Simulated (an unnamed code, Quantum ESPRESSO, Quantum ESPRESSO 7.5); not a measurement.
## The work function of Ca(110), 7 layers, level by level

Aim: the work function of each face of Ca(110), 7 layers, and how it moves with functional, pseudopotentials and boundary condition.

Method: plane-wave DFT, PBE, GBRV ultrasoft pseudopotentials (cross-check by the unnamed code with PAW datasets), in Quantum ESPRESSO 7.5.

Experimental background.

“Anisotropic work function of elemental crystals” (2019, arxiv:1902.07811) quotes from earlier work for Ca (polycrystalline sample, no single face): work function, loosely compared (polycrystalline sample, no single face) 2.87 eV.

## 1. The starting structure

The cell holds 7 atoms: 7 Ca. Its edges and angles: a = 5.580 Å, b = 3.946 Å, c = 27.837 Å, α = 90.0°, β = 90.0°, γ = 90.0°. It derives from Ca. Vacuum lies along c.

## 2. Relaxation with pw.x

The free layers are relaxed; atoms flagged 0 0 0 stay at their bulk places.

relax.in reads:

```
&control
  prefix = 'relax'
  outdir = './out'
  pseudo_dir = './pseudo'
  nstep = 40
  forc_conv_thr = 0.001
  calculation = 'relax'
/
&system
  ibrav = 0
  nat = 7
  ntyp = 1
  ecutwfc = 40
  ecutrho = 200
  occupations = 'smearing'
  smearing = 'mv'
  degauss = 0.02
/
&electrons
  conv_thr = 1e-07
  mixing_beta = 0.4
  electron_maxstep = 120
  mixing_mode = 'local-TF'
/
&ions
/
ATOMIC_SPECIES
  Ca  40.0780  ca_pbe_v1.uspp.F.UPF
CELL_PARAMETERS angstrom
  5.58000000000000 0.00000000000000 0.00000000000000
  0.00000000000000 3.94565583902094 0.00000000000000
  0.00000000000000 0.00000000000000 27.83696751706280
ATOMIC_POSITIONS crystal
  Ca  0.000000000000 0.000000000000 0.287387625649
  Ca  0.500000000000 0.500000000000 0.358258417099
  Ca  0.000000000000 0.000000000000 0.429129208550 0 0 0
  Ca  0.500000000000 0.500000000000 0.500000000000 0 0 0
  Ca  0.000000000000 0.000000000000 0.570870791450 0 0 0
  Ca  0.500000000000 0.500000000000 0.641741582901
  Ca  0.000000000000 0.000000000000 0.712612374351
K_POINTS automatic
  4 8 1 0 0 0
```

On the command line:

```
OMP_NUM_THREADS=1 mpirun -n 4 pw.x -nk 2 -in relax.in > relax.out
```

The log of the run:

```text
Program PWSCF v.7.5 starts
[citation notice left out]

     Parallel version (MPI & OpenMP), running on       4 processor cores
     Number of MPI processes:                 4
     Threads/MPI process:                     1

     MPI processes distributed on     1 nodes
[...]
Current dimensions of program PWSCF are:
     Max number of different atomic species (ntypx) = 10
     Max number of k-points (npk) =  40000
     Max angular momentum in pseudopotentials (lmaxx) =  4
     Message from routine setup:
     using ibrav=0 with symmetry is DISCOURAGED, use correct ibrav instead

     K-points division:     npool     =       2
     R & G space division:  proc/nbgrp/npool/nimage =       2
     Subspace diagonalization in iterative solution of the eigenvalue problem:
     a serial algorithm will be used

     Parallelization info
     --------------------
     sticks:   dense  smooth     PW     G-vecs:    dense   smooth      PW
     Min         627     496    145                98761    70508   11149
     Max         628     497    146                98762    70511   11156
     Sum        1255     993    291               197523   141019   22305

     Using Slab Decomposition

     bravais-lattice index     =            0
     lattice parameter (alat)  =      10.5447  a.u.
     unit-cell volume          =    4135.9180 (a.u.)^3
     number of atoms/cell      =            7
     number of atomic types    =            1
     number of electrons       =        70.00
     number of Kohn-Sham states=           42
     kinetic-energy cutoff     =      40.0000  Ry
     charge density cutoff     =     200.0000  Ry
     scf convergence threshold =      1.0E-07
     mixing beta               =       0.4000
     number of iterations used =            8  local-TF  mixing
     energy convergence thresh.=      1.0E-04
     force convergence thresh. =      1.0E-03
     Exchange-correlation= SLA  PW   PBE  PBE
                           (   1   4   3   4   0   0   0)
     nstep                     =           40

     celldm(1)=  10.544672  celldm(2)=   0.000000  celldm(3)=   0.000000
     celldm(4)=   0.000000  celldm(5)=   0.000000  celldm(6)=   0.000000

     crystal axes: (cart. coord. in units of alat)
               a(1) = (   1.000000   0.000000   0.000000 )
               a(2) = (   0.000000   0.707107   0.000000 )
               a(3) = (   0.000000   0.000000   4.988704 )

     reciprocal axes: (cart. coord. in units 2 pi/alat)
               b(1) = (  1.000000  0.000000  0.000000 )
               b(2) = (  0.000000  1.414214  0.000000 )
               b(3) = (  0.000000  0.000000  0.200453 )

     PseudoPot. # 1 for Ca read from file:
     ./pseudo/ca_pbe_v1.uspp.F.UPF
     Pseudo is Ultrasoft + core correction, Zval = 10.0
     Generated by new atomic code, or converted to UPF format
     Using radial grid of  845 points,  6 beta functions with:
                l(1) =   0
                l(2) =   0
                l(3) =   1
                l(4) =   1
                l(5) =   2
                l(6) =   2
     Q(r) pseudized with  8 coefficients,  rinner =    1.500   1.500   1.500
                                                       1.500   1.500

     atomic species   valence    mass     pseudopotential
     Ca               10.00    40.07800     Ca( 1.00)

      8 Sym. Ops., with inversion, found

   Cartesian axes

     site n.     atom                  positions (alat units)
         1        Ca     tau(   1) = (   0.0000000   0.0000000   1.4336918  )
         2        Ca     tau(   2) = (   0.5000000   0.3535534   1.7872451  )
         3        Ca     tau(   3) = (   0.0000000   0.0000000   2.1407985  )
         4        Ca     tau(   4) = (   0.5000000   0.3535534   2.4943519  )
         5        Ca     tau(   5) = (   0.0000000   0.0000000   2.8479053  )
         6        Ca     tau(   6) = (   0.5000000   0.3535534   3.2014587  )
         7        Ca     tau(   7) = (   0.0000000   0.0000000   3.5550121  )

     number of k points=    15  Marzari-Vanderbilt smearing, width (Ry)=  0.0200
                       cart. coord. in units 2pi/alat
        k(    1) = (   0.0000000   0.0000000   0.0000000), wk =   0.0625000
        k(    2) = (   0.0000000   0.1767767   0.0000000), wk =   0.1250000
        k(    3) = (   0.0000000   0.3535534   0.0000000), wk =   0.1250000
        k(    4) = (   0.0000000   0.5303301   0.0000000), wk =   0.1250000
        k(    5) = (   0.0000000  -0.7071068   0.0000000), wk =   0.0625000
        k(    6) = (   0.2500000   0.0000000   0.0000000), wk =   0.1250000
        k(    7) = (   0.2500000   0.1767767   0.0000000), wk =   0.2500000
        k(    8) = (   0.2500000   0.3535534   0.0000000), wk =   0.2500000
        k(    9) = (   0.2500000   0.5303301   0.0000000), wk =   0.2500000
        k(   10) = (   0.2500000  -0.7071068   0.0000000), wk =   0.1250000
[...]
k(   15) = (  -0.5000000  -0.7071068   0.0000000), wk =   0.0625000

     Dense  grid:   197523 G-vectors     FFT dimensions: (  48,  36, 240)

     Smooth grid:   141019 G-vectors     FFT dimensions: (  45,  32, 216)

     Estimated max dynamical RAM per process >     279.41 MB

     Estimated total dynamical RAM >       1.04 GB

     Initial potential from superposition of free atoms

     starting charge      69.9618, renormalised to      70.0000

     negative rho (up, down):  3.062E-05 0.000E+00
     Starting wfcs are   70 randomized atomic wfcs

     total cpu time spent up to now is        2.8 secs

     per-process dynamical memory:   113.2 Mb

     Self-consistent Calculation

     iteration #  1     ecut=    40.00 Ry     beta= 0.40
     Davidson diagonalization with overlap
     ethr =  1.00E-02,  avg # of iterations =  3.3

     total cpu time spent up to now is        7.9 secs

     total energy              =    -524.35098090 Ry
     estimated scf accuracy    <       1.05245183 Ry

     iteration #  2     ecut=    40.00 Ry     beta= 0.40
[...]
total energy              =    -524.31644747 Ry
     estimated scf accuracy    <       0.69043776 Ry

     iteration #  3     ecut=    40.00 Ry     beta= 0.40
[...]
total energy              =    -524.36524431 Ry
     estimated scf accuracy    <       0.04535608 Ry

     iteration #  4     ecut=    40.00 Ry     beta= 0.40
[...]
total energy              =    -524.37041738 Ry
     estimated scf accuracy    <       0.02442860 Ry

[...]
energy             new  =    -524.3673029786 Ry

     CASE: energy            _new < energy            _old

     new trust radius        =       0.0081091414 bohr
     new conv_thr            =       0.0000000010 Ry

ATOMIC_POSITIONS (crystal)
Ca               0.0000000000        0.0000000000        0.2877379751
Ca               0.5000000000        0.5000000000        0.3583061578
Ca               0.0000000000        0.0000000000        0.4291292085    0   0   0
Ca               0.5000000000        0.5000000000        0.5000000000    0   0   0
Ca               0.0000000000        0.0000000000        0.5708707914    0   0   0
Ca               0.5000000000        0.5000000000        0.6416938422
Ca               0.0000000000        0.0000000000        0.7122620249

[...]
NEW-OLD atomic charge density approx. for the potential

     negative rho (up, down):  1.989E-05 0.000E+00

     total cpu time spent up to now is      148.8 secs

     per-process dynamical memory:   143.9 Mb

[...]
!    total energy              =    -524.36738118 Ry
[...]
Total force =     0.006630     Total SCF correction =     0.000099
[...]
number of bfgs steps    =   3
[...]
energy             new  =    -524.3673811778 Ry
[...]
new trust radius        =       0.0121637122 bohr
[...]
!    total energy              =    -524.36749439 Ry
[...]
Total force =     0.006340     Total SCF correction =     0.000070
[...]
number of bfgs steps    =   4
[...]
energy             new  =    -524.3674943858 Ry
[...]
new trust radius        =       0.0182455682 bohr
[...]
!    total energy              =    -524.36765519 Ry
[...]
Total force =     0.005959     Total SCF correction =     0.000037
[...]
number of bfgs steps    =   5
[...]
energy             new  =    -524.3676551918 Ry
[...]
new trust radius        =       0.0273683524 bohr
[...]
!    total energy              =    -524.36787551 Ry
[...]
Total force =     0.005346     Total SCF correction =     0.000034
[...]
number of bfgs steps    =   6
[...]
energy             new  =    -524.3678755106 Ry
[...]
new trust radius        =       0.0410525286 bohr
[...]
!    total energy              =    -524.36815832 Ry
[...]
Total force =     0.004490     Total SCF correction =     0.000106
[...]
number of bfgs steps    =   7
[...]
energy             new  =    -524.3681583238 Ry
[...]
new trust radius        =       0.0615787928 bohr
[...]
Self-consistent Calculation

     iteration #  1     ecut=    40.00 Ry     beta= 0.40
     Davidson diagonalization with overlap
     ethr =  1.00E-06,  avg # of iterations =  7.0

     negative rho (up, down):  1.283E-05 0.000E+00

     total cpu time spent up to now is      417.6 secs

     total energy              =    -524.36847504 Ry
     estimated scf accuracy    <       0.00042349 Ry

[...]
iteration # 11     ecut=    40.00 Ry     beta= 0.40
[...]
negative rho (up, down):  2.120E-05 0.000E+00

[...]
End of self-consistent calculation

          k = 0.0000 0.0000 0.0000 ( 17711 PWs)   bands (ev):

   -41.7303 -41.7303 -41.0503 -41.0501 -41.0200 -40.9945 -40.9938 -22.7317
   -22.7316 -22.6948 -22.6948 -22.6325 -22.6325 -22.0636 -22.0554 -22.0499
   -22.0367 -22.0117 -22.0044 -21.9930 -21.9865 -21.9844 -21.9665 -21.9601
   -21.9533 -21.9402 -21.9386 -21.9327  -2.7599  -2.3050  -1.5480  -0.6071
     0.3335   0.7603   1.0592   1.1513   1.5023   1.7146   1.8010   1.8675
     1.9226   2.0795

          k = 0.0000 0.1768 0.0000 ( 17727 PWs)   bands (ev):

   -41.7297 -41.7297 -41.0497 -41.0495 -41.0192 -40.9942 -40.9932 -22.7308
   -22.7308 -22.6937 -22.6937 -22.6418 -22.6418 -22.0634 -22.0547 -22.0456
   -22.0342 -22.0106 -22.0043 -22.0001 -21.9929 -21.9925 -21.9705 -21.9609
   -21.9546 -21.9454 -21.9430 -21.9429  -2.5879  -2.1368  -1.3878  -0.4595
     0.4597   0.8862   1.1214   1.2826   1.5444   1.7566   1.7614   1.8237
     1.8770   2.1341

          k = 0.0000 0.3536 0.0000 ( 17679 PWs)   bands (ev):

   -41.7284 -41.7284 -41.0482 -41.0481 -41.0174 -40.9933 -40.9920 -22.7288
   -22.7288 -22.6910 -22.6910 -22.6640 -22.6640 -22.0639 -22.0533 -22.0346
   -22.0278 -22.0210 -22.0185 -22.0087 -22.0074 -21.9993 -21.9769 -21.9671
   -21.9650 -21.9633 -21.9509 -21.9506  -2.0880  -1.6511  -0.9314  -0.0545
     0.7662   1.1500   1.2291   1.5160   1.5435   1.6854   1.7290   1.7412
     1.7968   1.9661

          k = 0.0000 0.5303 0.0000 ( 17641 PWs)   bands (ev):

   -41.7270 -41.7270 -41.0467 -41.0466 -41.0156 -40.9924 -40.9907 -22.7269
   -22.7268 -22.6884 -22.6884 -22.6861 -22.6861 -22.0662 -22.0534 -22.0427
   -22.0400 -22.0271 -22.0225 -22.0208 -22.0036 -22.0014 -21.9941 -21.9761
   -21.9713 -21.9663 -21.9627 -21.9522  -1.3085  -0.9040  -0.2559   0.4768
     0.6585   0.8729   0.9590   1.5987   1.6198   1.6492   1.6527   1.7879
     1.8043   1.8598

          k = 0.0000-0.7071 0.0000 ( 17592 PWs)   bands (ev):

   -41.7264 -41.7264 -41.0461 -41.0460 -41.0149 -40.9921 -40.9902 -22.7261
   -22.7260 -22.6952 -22.6952 -22.6873 -22.6873 -22.0680 -22.0539 -22.0517
   -22.0491 -22.0355 -22.0178 -22.0175 -22.0072 -22.0024 -21.9952 -21.9767
   -21.9715 -21.9711 -21.9679 -21.9530  -0.3371  -0.3340  -0.0127   0.0156
     0.4033   0.5946   0.8124   1.6059   1.6176   1.6246   1.6868   1.7152
     1.8533   1.9130

          k = 0.2500 0.0000 0.0000 ( 17715 PWs)   bands (ev):

   -41.7302 -41.7302 -41.0501 -41.0500 -41.0194 -40.9953 -40.9939 -22.7320
   -22.7320 -22.6950 -22.6950 -22.6324 -22.6324 -22.0713 -22.0605 -22.0374
   -22.0346 -22.0292 -22.0018 -21.9840 -21.9830 -21.9747 -21.9643 -21.9640
   -21.9497 -21.9470 -21.9402 -21.9376  -2.4206  -1.9822  -1.2614  -0.3956
    -0.1313   0.2274   0.3865   0.9733   1.2783   1.4785   1.7319   1.9126
     2.1499   2.2113

[...]
the Fermi energy is     1.0759 ev

!    total energy              =    -524.36847146 Ry
     estimated scf accuracy    <          1.8E-09 Ry
     smearing contrib. (-TS)   =      -0.00352188 Ry
     internal energy E=F+TS    =    -524.36494958 Ry

     The total energy is F=E-TS. E is the sum of the following terms:
     one-electron contribution =   -2083.70215782 Ry
     hartree contribution      =    1033.47037878 Ry
     xc contribution           =     -82.25273024 Ry
     ewald contribution        =     608.11955971 Ry

     convergence has been achieved in  11 iterations

     negative rho (up, down):  2.120E-05 0.000E+00

     Forces acting on atoms (cartesian axes, Ry/au):

     atom    1 type  1   force =     0.00000000    0.00000000    0.00158138
     atom    2 type  1   force =     0.00000000    0.00000000    0.00192144
     atom    3 type  1   force =     0.00000000    0.00000000   -0.00066115
     atom    4 type  1   force =     0.00000000    0.00000000    0.00000000
     atom    5 type  1   force =     0.00000000    0.00000000    0.00066115
     atom    6 type  1   force =     0.00000000    0.00000000   -0.00192144
     atom    7 type  1   force =     0.00000000    0.00000000   -0.00158138

     Total force =     0.003519     Total SCF correction =     0.000071
     Energy error            =      3.1E-04 Ry
     Gradient error          =      1.9E-03 Ry/Bohr

     number of scf cycles    =   9
     number of bfgs steps    =   8

     energy             old  =    -524.3681583238 Ry
     energy             new  =    -524.3684714560 Ry

     CASE: energy
```

Run time: 14 min. Hardware: 4 MPI ranks of Arm Neoverse V2, shared host; peak memory 1.2 GiB.

Step by step:

| step | energy less that of the first step (eV) | largest force (eV/Å) |
| --- | --- | --- |
| 1 | 0.0000 | 0.1264 |
| 2 | -0.0007 | 0.1255 |
| 3 | -0.0014 | 0.1227 |
| 4 | -0.0025 | 0.1185 |
| 5 | -0.0040 | 0.1127 |
| 6 | -0.0062 | 0.1047 |
| 7 | -0.0092 | 0.0915 |
| 8 | -0.0130 | 0.0714 |
| 9 | -0.0173 | 0.0494 |
| 10 | -0.0202 | 0.0627 |
| 11 | -0.0204 | 0.0624 |
| 12 | -0.0208 | 0.0586 |
| 13 | -0.0215 | 0.0477 |
| 14 | -0.0224 | 0.0268 |
| 15 | -0.0229 | 0.0126 |

The atoms that moved most (Å):

| atom | dx | dy | dz | length |
| --- | --- | --- | --- | --- |
| Ca7 | 0.000 | 0.000 | -0.172 | 0.172 |
| Ca1 | 0.000 | 0.000 | 0.172 | 0.172 |
| Ca6 | 0.000 | 0.000 | -0.077 | 0.077 |
| Ca2 | 0.000 | 0.000 | 0.077 | 0.077 |

The relaxation lowers the energy by 3 meV an atom. On the free atoms the largest force ends at 0.013 eV/Å.

Read from the output:

- free energy: -7134.4021 eV
- Fermi energy: 1.070 eV

(Part 1 of 6 ends here.)

[Logs are printed without paths, hosts, clocks, repeated set-up lines and the standing remarks that a program may print on its own settings, such as how far it seeks lower states.]

[Hosts, paths, dates, database ids (printed as entryN), source tags and the programs' standing remarks are cut or masked in the printed files.]

[Maps of the electrostatic potential energy from the unnamed code leave out the sawtooth potential of an applied field or a dipole correction, so their vacuum need not be flat; planar profiles and work functions include it.]
